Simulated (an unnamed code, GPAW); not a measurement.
# Cost against accuracy in the optics of BaCd2N2 (model structure), part 2 of 2

Settings are changed, step by step, from a base run on BaCd2N2 (model structure). The structure is a model built here, which may or may not match a known phase. It was built so: All P replaced by N and Sr replaced by Ba in the P-3m1 structure of SrCd2P2. The cell is first relaxed with the unnamed code.

GPAW 26.7.0; DFT, PBE, plane-wave PAW (GPAW data sets), scalar-relativistic, RPA, optical limit.

So far. Step 5 (Dielectric function, RPA): The Im ε (E ∥ x) has its highest peak at 3.18 eV. Step 6 (Carrier damping, 0.01 eV): The Im ε (base run) has its highest peak at 3.18 eV.

## 7. Fewer bands (continued)

The runs together. Table of Im ε by photon energy; read off at these points:

```csv
photon energy (eV),base run,fewer bands
1.00,4.27,4.25
1.50,4.81,4.78
2.00,4.85,4.82
2.50,6.07,6.03
3.00,8.50,8.47
3.18,8.74,8.71
3.50,8.20,8.19
4.00,6.30,6.31
4.50,5.53,5.54
5.00,4.62,4.65
5.50,5.48,5.53
6.00,5.17,5.25
6.50,5.25,5.38
7.00,4.70,4.91
7.50,4.02,4.25
8.00,3.48,-
8.50,2.94,-
9.00,2.38,-
9.50,2.16,-
10.00,1.96,-
10.50,1.79,-
11.00,1.92,-
11.50,1.53,-
12.00,1.28,-
12.50,1.15,-
13.00,1.11,-
13.50,1.05,-
14.00,1.18,-
14.50,1.14,-
```

The Im ε (base run) has its highest peak at 3.18 eV.

## 8. Tetrahedron sum

Another way to do the sum over the zone.

Contents of df.py:

```python
from gpaw.response.df import DielectricFunction

df = DielectricFunction('full.gpw', frequencies={'type': 'nonlinear', 'domega0': 0.03, 'omega2': 8},
                        ecut=50,
                        eta=0.2,
                        nbands=53,
                        integrationmode='tetrahedron integration',
                        rate=0.2,
                        txt='df.txt')
for direction in ['x']:
    df.get_dielectric_function(xc='RPA', direction=direction, filename=f'df_{direction}.csv')
```

Command:

```
$ OMP_NUM_THREADS=1 python df.py
```

Numbers of over 12 decimals in the logs are rounded to 6 here.

The program printed:

```text
Using integrator: TetrahedronIntegrator
NonLinearFrequencyDescriptor(from 0.000 to 51.823 eV, 470 points)
Nonperiodic BCs:  [False False False]
Using integrator: TetrahedronIntegrator
NonLinearFrequencyDescriptor(from 0.000 to 51.823 eV, 470 points)
Nonperiodic BCs:  [False False False]
Using integrator: TetrahedronIntegrator

Calculating chi0 body with:
    Ground state adapter containing:
    Number of spins: 1
    Number of kpoints: 864
    Number of irreducible kpoints: 242
    Number of completely occupied states: 18
    Number of partially occupied states: 23

[...]
In total 4 allowed symmetries.

242 groups of equivalent kpoints. 71.990741% reduction.

Calculating drude chi0 with:
    Number of frequency points:470
    Plasma frequency decay rate: 0.2 eV

    Ground state adapter containing:
    Number of spins: 1
    Number of kpoints: 864
    Number of irreducible kpoints: 242
    Number of completely occupied states: 18
    Number of partially occupied states: 23

Symmetries of q_c:
    Direct symmetries (Uq -> q): 4
    Indirect symmetries (TUq -> q): 0
In total 4 allowed symmetries.

242 groups of equivalent kpoints. 71.990741% reduction.

Plasma frequency:
[[0.+0.j 0.+0.j 0.+0.j]
 [0.+0.j 0.+0.j 0.+0.j]
 [0.+0.j 0.+0.j 0.+0.j]]
```

The tetrahedron sum gives smoother curves; where it departs from the point sum, at least one of the two isn't converged on this mesh.

The runs together. The Im ε by photon energy; read off at these points:

```csv
photon energy (eV),base run,tetrahedron sum
1.00,4.27,1.43
1.50,4.81,3.14
2.00,4.85,4.43
2.50,6.07,5.33
3.00,8.50,7.72
3.18,8.74,8.18
3.30,8.67,8.30
3.50,8.20,8.15
4.00,6.30,6.12
4.50,5.53,5.23
5.00,4.62,4.63
5.50,5.48,5.49
6.00,5.17,5.02
6.50,5.25,5.25
7.00,4.70,4.81
7.50,4.02,4.06
8.00,3.48,3.52
8.50,2.94,2.93
9.00,2.38,2.35
9.50,2.16,2.09
10.00,1.96,1.92
10.50,1.79,1.75
11.00,1.92,1.83
11.50,1.53,1.50
12.00,1.28,1.22
12.50,1.15,1.17
13.00,1.11,1.11
13.50,1.05,1.08
14.00,1.18,1.24
14.50,1.14,1.20
```

## 9. Broadening, 0.5 eV

The broadening is typed; it stands in for lifetimes and for the finite mesh, and it sets peak heights.

df.py, as its differences from that of step 8:

```diff
@@ -4,5 +4,4 @@
                         ecut=50,
-                        eta=0.2,
+                        eta=0.5,
                         nbands=53,
-                        integrationmode='tetrahedron integration',
                         rate=0.2,
```

Command:

```
$ OMP_NUM_THREADS=1 python df.py
```

The program printed:

```text
Using integrator: PointIntegrator
NonLinearFrequencyDescriptor(from 0.000 to 51.823 eV, 470 points)
Nonperiodic BCs:  [False False False]
Using integrator: PointIntegrator
NonLinearFrequencyDescriptor(from 0.000 to 51.823 eV, 470 points)
Nonperiodic BCs:  [False False False]
Using integrator: PointIntegrator

Calculating chi0 body with:
    Ground state adapter containing:
    Number of spins: 1
    Number of kpoints: 864
    Number of irreducible kpoints: 242
    Number of completely occupied states: 18
    Number of partially occupied states: 23

[...]
Integral kind: spectral function wings

Calculating drude chi0 with:
    Number of frequency points:470
    Plasma frequency decay rate: 0.2 eV

    Ground state adapter containing:
    Number of spins: 1
    Number of kpoints: 864
    Number of irreducible kpoints: 242
    Number of completely occupied states: 18
    Number of partially occupied states: 23

Symmetries of q_c:
    Direct symmetries (Uq -> q): 4
    Indirect symmetries (TUq -> q): 0
In total 4 allowed symmetries.

242 groups of equivalent kpoints. 71.990741% reduction.

Integral kind: intraband
Plasma frequency:
[[0.24+0.j 0.  +0.j 0.  +0.j]
 [0.  +0.j 0.24+0.j 0.01-0.j]
 [0.  +0.j 0.01-0.j 0.29-0.j]]
```

The runs together. Table of Im ε by photon energy; read off at these points:

```csv
photon energy (eV),base run,"broadening, 0.5 eV"
1.00,4.27,3.89
1.50,4.81,4.39
2.00,4.85,4.83
2.50,6.07,5.76
3.00,8.50,6.94
3.18,8.74,7.11
3.26,8.71,7.13
3.50,8.20,6.96
4.00,6.30,6.05
4.50,5.53,5.31
5.00,4.62,4.87
5.50,5.48,4.99
6.00,5.17,4.91
6.50,5.25,4.80
7.00,4.70,4.41
7.50,4.02,3.88
8.00,3.48,3.39
8.50,2.94,2.92
9.00,2.38,2.51
9.50,2.16,2.23
10.00,1.96,2.01
10.50,1.79,1.87
11.00,1.92,1.80
11.50,1.53,1.58
12.00,1.28,1.37
12.50,1.15,1.24
13.00,1.11,1.17
13.50,1.05,1.14
14.00,1.18,1.16
14.50,1.14,1.13
```

The Im ε (base run) has its highest peak at 3.18 eV.

## 10. Results

**Reading.** The carriers' damping of 0.2 eV is typed, not computed; it shapes the response at the lowest energies. Spin-orbit coupling is left out although heavy atoms are present. In this version of GPAW the matrix elements of the optical limit are incomplete, which can lower ε − 1 by up to a tenth where first-row anions or d states rule, and shift it by more in d metals. GPAW's carrier term has the form −ωp²/(ω + i·rate)², which damps like twice the rate and fails at low energy, so the curves leave the lowest energies out. In the base run the sum runs over mesh points 0.15 Å⁻¹ apart with no interpolation, so peaks are partly noise of the mesh, and the Drude plasma energy, a sum over the Fermi surface, isn't converged.

[Machine, clock and banner lines and Python warnings are left out of the logs.]

[Logs are printed without paths, hosts, clocks, repeated set-up lines and the standing remarks that a program may print on its own settings, such as how far it seeks lower states.]

[Hosts, paths, dates, database ids (printed as entryN), source tags and the programs' standing remarks are cut or masked in the printed files.]
